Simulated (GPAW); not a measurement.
Two runs on H (Cmce).

The structure is orthorhombic, space group Cmce (No. 64). The conventional cell has a = 5.247 Å, b = 5.134 Å, c = 4.142 Å, α = 90.00°, β = 90.00°, γ = 90.00°. Nearest to H lie 1 H at 0.74 Å.

```
H
1.0
     2.62348   -2.56690    0.00000
     2.62348    2.56690    0.00000
     0.00000    0.00000    4.14182
H
4
Direct
  0.95330 0.04670 0.06851
  0.45330 0.54670 0.43149
  0.54670 0.45330 0.56851
  0.04670 0.95330 0.93149
```

The cell and positions are those that the Materials Project relaxed with its own functionals (PBE, PBE+U or r2SCAN), kept fixed.

The first (GPAW, G0W0 on LDA, PAW, 4×4×4 mesh, 119 bands, screening to 96 eV, Godby-Needs plasmon pole) moved the gap on the mesh from 8.69 eV to 14.94 eV.

Q: What gap does the second give (GPAW, one-shot HSE06 on LDA, PAW, 4×4×4 mesh, static)?

10.94 eV, that is −4.00 eV from the first. A hybrid holds a fixed share of exchange, and no screening is computed.

The 4×4×4 mesh is coarse for this cell, which bears on the long-range parts of exchange and screening.

Measured cost of this study's runs, whether or not they are used above (GPAW, H, 4 atoms, cutoff 600 eV), all on 4 MPI ranks of Arm Neoverse V1, shared host:

| run | level | k-mesh | bands | screening cutoff | frequencies | wall time |
| --- | --- | --- | --- | --- | --- | --- |
| SCF | LDA | 6×6×6 | – | – | – | 7.3 s |
| states at fixed density | LDA | 4×4×4 | 266 | – | – | 47 s |
| G0W0 | LDA | 4×4×4 | 119 | 96 eV | plasmon pole | 46 s |
| hybrid levels | HSE06 on LDA | 4×4×4 | – | – | – | 3 s |

Each time is that of one step. Some steps read the files of earlier runs, which need not all be listed here.

[Paths, hosts, dates, memory and timing lines, banners, echoed tables and standing remarks are left out of the program output.]

[Logs are printed without paths, hosts, clocks, repeated set-up lines and the standing remarks that a program may print on its own settings, such as how far it seeks lower states.]

[Runs of the session that timed out or met a known fault of the program may be left out.]

[Hosts, paths, dates, database ids (printed as entryN), source tags and the programs' standing remarks are cut or masked in the printed files.]
